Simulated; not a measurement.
# Ca_Al (+1) in a 80-atom cell of Al2O3 (R-3c), part 2 of 2

Wanted: the geometry of Ca_Al at charge +1 in Al2O3 (R-3c), and the states that it brings. We take a cell of 80 host atoms with 1 Al taken out and 1 Ca put in.

Plane-wave PAW DFT, PBEsol; relaxation and single points of a defect supercell at fixed charge in a uniform background.

So far: Set-up; Geometry, PBEsol.

## (3) Single point

Level of this step: plane-wave PAW DFT, PBEsol; single point of a charged defect supercell on the structure relaxed with PBEsol; PAW set soft_1.

The relaxed structure is kept and the sampling changed to a 2×2×2 shifted mesh. This run also reports how far each state near the gap is spread, and the spin density at the nuclei.

The sampling is now a 2×2×2 shifted mesh.

qp1_M2.point/input.yaml

```yaml
crystal:
  checkpoint: "../qp1_M2.relax.run"
  host: checkpoint
total_charge: 1
basis:
  ecutwfc: 420
  xc_grid: 2
hamiltonian:
  xc: pbesol
  pseudopotentials: { kind: paw, paw: { folder: soft_1 }, xc_functional: pbe }
kpoints:
  mp_grid: { grid: [2, 2, 2], shift: [0.5, 0.5, 0.5] }
magnetization:
  spin_polarized: true
  initial_magnetization: 2
  spin_locking: { lock_magnetization: hard }
scf:
  occupations: { method: fermi_dirac, width: 0.01 }
  max_iter: 80
output:
  forces: true
  eigenvalues: true
  charged_corrections:
    epsilon: [3.29, 3.29, 3.26]
    static_epsilon: [9.66, 9.66, 11.75]
    defect_position: [0.426023, 0.426023, 0.426023]
  eigenstates: { localisation: true }
  populations: true
  efg: {}
checkpoint:
  read: "../qp1_M2.relax.run"
  write: "../qp1_M2.point.run"
  compress: false
  write_wavefunctions: false
  write_every: 100000
```

Run with:

```
dft run input.yaml --threads 4 --pin off --max-ram 7536MiB --backend cpu --events-out ev --progress --plain --runs-dir out
```

Numbers of over 12 decimals in the logs are rounded to 6 here.

Output:

```text
[...]
crystal.checkpoint: the structure is that of <dir>, a `relax` run, at its step 7: its result, under pbesol at a charge of 1 e; 80 atoms read, 0 with a starting moment; crystal.structure_sha256 for this input is
[...]
Crystal: 80 atoms, lattice volume = 684.717 Å³
Basis set: ecut = 420 eV, 13355 PW (Γ), exchange–correlation on 144×144×144 points (8 copies of the dense FFT grid, shifted against one another)
Bands: 276, of which v1, the nominal top of the filled ones, is band 195 counted from 1 (194 counted from 0)
Symmetry: 1 space group operations
[...]
k-points: 4 of 8 (time reversal used)
[...]
Stability of the state it starts from, as read at its close in the collinear treatment: not read negative (Ritz values of 1 − χ₀K, real part plus size of imaginary part, from 0.96 to 1.1, by its mixing steps under no symmetry); [...]
Starting moments: Σ|m| = 2 μB on 80 of 80 sites; this step starts from the density that it was given
[...]
iter 1 solved again at ethr=6.82e-6 eV; its pass at ethr=3.10e-3 eV (dr2=2.66e-2 eV) is discarded
[...]
SCF iter  11: F=-45103.580987 eV  HF=-45103.580987 eV  |F-HF|=4.90e-9  |Δ(HF+E_count)|=   1.76e-9  Δρ=8.50e-7 (↑5.15e-7 ↓8.50e-7)  dr2=9.77e-9  dr2_m=8.90e-10  M=2.000 μB ∫|m|=2.141 μB  ethr=1.56e-11  ⟨swp⟩=3.0  Hψ=4037  notcnv=0
SCF 1 converged in 11 iterations: F = -45103.580987 eV  dr2 = 9.77e-9
[...]
SCF converged after 11 iterations
[...]
Magnetization: 2.0000 μB (196.0000 up, 194.0000 down)
Absolute magnetization: 2.1424 μB (∫|ρ↑−ρ↓|, with the PAW one-centre terms)
[...]
Per-site moments (μB) at R_I (Å): [(-0.000684396, 0.773926), (0.020896, 0.862469), (-9.969443472188322e-5, 0.767471), [... 77 left out ...]
Free energy (F): -45103.580987 eV
[...]
Internal energy: -45103.580326 eV  (E = F + TS)
E sigma→0 (E₀):  -45103.580656 eV
Entropy (-TS):   -0.000661 eV (-0.008 meV/atom)
Fermi energy:    7.736276 (↑ 10.845273, ↓ 7.736272) eV
[...]
--- Forces (eV/Å), atoms counted from 1 ---
  atom   1  Al     0.00064587     0.00030080     0.12498302
  atom   2  Ca    -0.00195937     0.00378596    -0.16908303
  [... 15 atoms left out ...]
  atom  18  O     -0.04179209    -0.07279198    -0.03819116
  [... 1 atom left out ...]
  atom  20  O     -0.05701283     0.02916370     0.04554567
  [... 4 atoms left out ...]
  atom  25  O     -0.04208084     0.07151922    -0.03919941
  atom  26  O      0.05626946     0.03702250     0.04689653
  [... 20 atoms left out ...]
  atom  47  O      0.08616477    -0.00181060    -0.04135745
  [... 1 atom left out ...]
  atom  49  O     -0.00076548    -0.06898908     0.04321571
  [... 3 atoms left out ...]
  atom  53  Al     0.00703940    -0.02894326    -0.04996204
  [... 9 atoms left out ...]
  atom  63  Al     0.01728746     0.02205954    -0.04785000
  [... 17 atoms left out ...]
  max |Σ_I F_I| component: 4.82e-5 eV/Å
--- PAW observables at the nuclei: V_zz in 10²¹ V/m², potentials from the cell's mean, atoms counted from 1 ---
  atom   1  Al V_zz =    +0.505853   η = 0.0026   by run symmetry: allowed
            electrostatic potential = -1231.805599 V   contact ρ = 10081.538192 e/Å³   contact ρ_s (e/Å³): all electrons -0.038718, valence -0.039509
  atom   2  Ca V_zz =    +3.549612   η = 0.0049   by run symmetry: allowed
[...]
atom  18  O  V_zz =    +2.748076   η = 0.8920   by run symmetry: allowed
[...]
atom  20  O  V_zz =    +3.201064   η = 0.7022   by run symmetry: allowed
[...]
atom  25  O  V_zz =    +2.747734   η = 0.8954   by run symmetry: allowed
[...]
atom  26  O  V_zz =    +3.202990   η = 0.7030   by run symmetry: allowed
[...]
atom  47  O  V_zz =    +2.746158   η = 0.8943   by run symmetry: allowed
[...]
atom  49  O  V_zz =    +3.193806   η = 0.7008   by run symmetry: allowed
[...]
atom  53  Al V_zz =    +0.644789   η = 0.7313   by run symmetry: allowed
[...]
atom  63  Al V_zz =    +0.645464   η = 0.7197   by run symmetry: allowed
[...]
F Makov-Payne    = n/a  (the rows are of the electrons' constant alone; dft place-levels tells what screens the charge)
[...]
--- Band table (eV; the first three rows and the last of 8) ---
[...]
[... further k-points left out ...]
--- Löwdin populations: 80 sites ---
  site symbol       q [e]    m [muB]
     0     Al      1.7771    -0.0054
     1     Ca      8.1252     0.0124
  [... 15 atoms left out ...]
    17      O      6.7927     0.1087
  [... 1 atom left out ...]
    19      O      6.7767     0.2203
  [... 4 atoms left out ...]
    24      O      6.7928     0.1085
    25      O      6.7765     0.2206
  [... 20 atoms left out ...]
    46      O      6.7928     0.1085
  [... 1 atom left out ...]
    48      O      6.7769     0.2199
  [... 3 atoms left out ...]
    52     Al      1.7686    -0.0078
  [... 9 atoms left out ...]
    62     Al      1.7685    -0.0078
  [... 17 atoms left out ...]
  spilling = 0.008187 (of n_electrons = 390.000000)
```

The job ended after 2.8 min (4 threads of Arm Neoverse V1, shared host; peak memory 4 GiB; 11 min of CPU time).

Under PBEsol at a 2×2×2 shifted mesh the largest force component on this structure is 0.17 eV/Å, so it isn't at rest in these settings.

From eigenstates.tsv, first k-point; energies on the run's zero. The participation number counts the atoms that a state is spread over, of 80; bands count from 0.

```
spin  band  energy (eV)  occupation  participation  largest share on  share
down   188        7.423        1.00           35.9               O35   0.06
down   189        7.437        1.00           32.0               O49   0.07
down   190        7.444        1.00           42.1               O59   0.04
down   191        7.554        1.00           29.3               O18   0.07
down   192        7.590        1.00           43.9               O18   0.04
down   193        7.667        1.00           16.0               O25   0.13
down   194        7.862        0.00           18.2               O26   0.09
down   195        7.903        0.00           17.5               O20   0.10
down   196       14.085        0.00           78.1               O57   0.02
down   197       15.537        0.00           70.7               Ca2   0.04
down   198       15.771        0.00            3.4               Ca2   0.53
  up   190        7.374        1.00           39.8               O50   0.05
  up   191        7.389        1.00           34.5               O40   0.06
  up   192        7.495        1.00           17.1               O18   0.12
  up   193        7.496        1.00           38.4               O10   0.05
  up   194        7.619        1.00           34.8               O18   0.06
  up   195        7.622        1.00           31.2               O25   0.07
  up   196       14.063        0.00           78.2               O57   0.02
  up   197       15.513        0.00           70.5               Ca2   0.04
  up   198       15.741        0.00            3.4               Ca2   0.53
  up   199       15.746        0.00            3.4               Ca2   0.53
  up   200       15.803        0.00            5.1               Ca2   0.43
```

Under PBEsol at the first k-point of a 2×2×2 shifted mesh, the highest filled state is spin down, spread over 16 of 80 atoms, and the lowest empty one, 0.20 eV above it, is spin down, spread over 18 of 80 atoms.

Löwdin populations of the atoms near the centre, and their excess over far atoms of the same element, which can also hold differences between inequivalent host sites (the log counts sites from 0):

```
atom  distance from the centre (Å)  electrons  excess
 Ca2                          0.28      8.125       -
 O18                          2.07      6.793   0.027
 O47                          2.07      6.793   0.028
 O25                          2.08      6.793   0.028
 O49                          2.18      6.777   0.012
 O26                          2.19      6.777   0.011
 O20                          2.19      6.777   0.011
 Al1                          2.60      1.777   0.042
```

The largest moments in the atoms' spheres: O26 0.18, O20 0.18, O49 0.18, O76 0.16, O79 0.16, O80 0.16 μB.

Contact couplings A = (2/3) μ0 ge μB gN μN ρs / (2S h), for each element's most abundant magnetic isotope:

```
atom  isotope  distance from the centre (Å)  contact spin density (e/Å³)  A (MHz)
Al71     27Al                          5.77                       -0.150    -13.0
Al63     27Al                          2.84                      -0.0674     -5.8
Al33     27Al                          2.85                      -0.0674     -5.8
Al53     27Al                          2.84                      -0.0673     -5.8
Al64     27Al                          3.55                      -0.0593     -5.1
Al34     27Al                          3.55                      -0.0593     -5.1
Al54     27Al                          3.55                      -0.0591     -5.1
 O20      17O                          2.19                        0.113     -5.1
 O26      17O                          2.19                        0.113     -5.1
 O49      17O                          2.18                        0.113     -5.1
```

From the caveats of place-levels on the PBEsol run of this state at a 2×2×2 shifted mesh, each cut to its opening words:

- charge +1 (2 μB): it parts from the run at its places by a charge that spreads by about 2.2 Å along one vector (1.4 Å or more is wide), by its potential at epsilon [3.29, 3.29, [...]
- charge +1 (2 μB): its alignment with the host at atomic sites is doubtful: the mean over the far sites moves by -0.0549 eV from their farther parts to their nearer, more than [...]
- charge +1 (2 μB): the far atoms show a dipole or second moment of the defect's charge, for which the correction takes or leaves out 0.087 eV: further moments aren't read, and [...]
- charge +1 (2 μB): its displacements don't fall off away from the defect: farther atoms stand 0.023 Å off the host's places

## (4) Results

```json
{
 "charge": "+1",
 "total moment": "2.00 μB, locked in the input",
 "energy gained in the first finished relaxation of this state as set up": "5.47 eV, from the randomly displaced start",
 "largest displacement from the ideal sites": "0.34 Å",
 "neighbours of Ca2": "O 2.09, O 2.09, O 2.09, O 2.27, O 2.27, O 2.27 Å",
 "correction by place-levels, image charge and alignment (PBEsol)": "0.29 eV",
 "move of Ca2 off its site": "0.27 Å",
 "highest filled state at the first k-point": "spin down, spread over 16 of 80 atoms",
 "lowest empty state at the first k-point": "0.20 eV above it, spin down, spread over 18 of 80 atoms",
 "largest moment in an atom's sphere": "0.18 μB on O26; 2 others come within a tenth of that"
}
```

At charge +1 the cell relaxes by 5.47 eV from its start (a figure that depends in part on that start) in its first finished relaxation; after the last one (PBEsol) atoms stand up to 0.34 Å from the ideal sites; at the first k-point the highest filled state is spread over 16 of 80 atoms and the lowest empty one lies 0.20 eV above it. place-levels (PBEsol) holds charge +1 at 2 μB (lowest) and 0 μB (0.09 eV over the lowest), and puts (+1/0) at 0.02 eV above the valence top, with a gap of 6.04 eV. The energy fell by 5.466 eV from the randomly displaced start; against the sites as typed, O49 ends farthest off, by 0.34 Å, once the mean shift is taken out. Against a neutral run at the same places, place-levels reads the difference in charge as wide (2.23 Å where it is widest against the cell, wide from 1.36 Å); the carrier so read can be that of either run. Keep in mind: PBEsol makes the gap too small and tends to spread out bound carriers; force components of up to 0.17 eV/Å remain in a run at the final settings.

[Logs are printed without paths, hosts, clocks, repeated set-up lines and the standing remarks that a program may print on its own settings, such as how far it seeks lower states.]

[Hosts, paths, dates, database ids (printed as entryN), source tags and the programs' standing remarks are cut or masked in the printed files.]

[A defect's name tells the site on which it was built; relaxed atoms can leave that site.]

[For some hosts the program warned that the k-mesh of the response run may be too coarse for force constants and the static dielectric constant; such warnings are not shown here.]
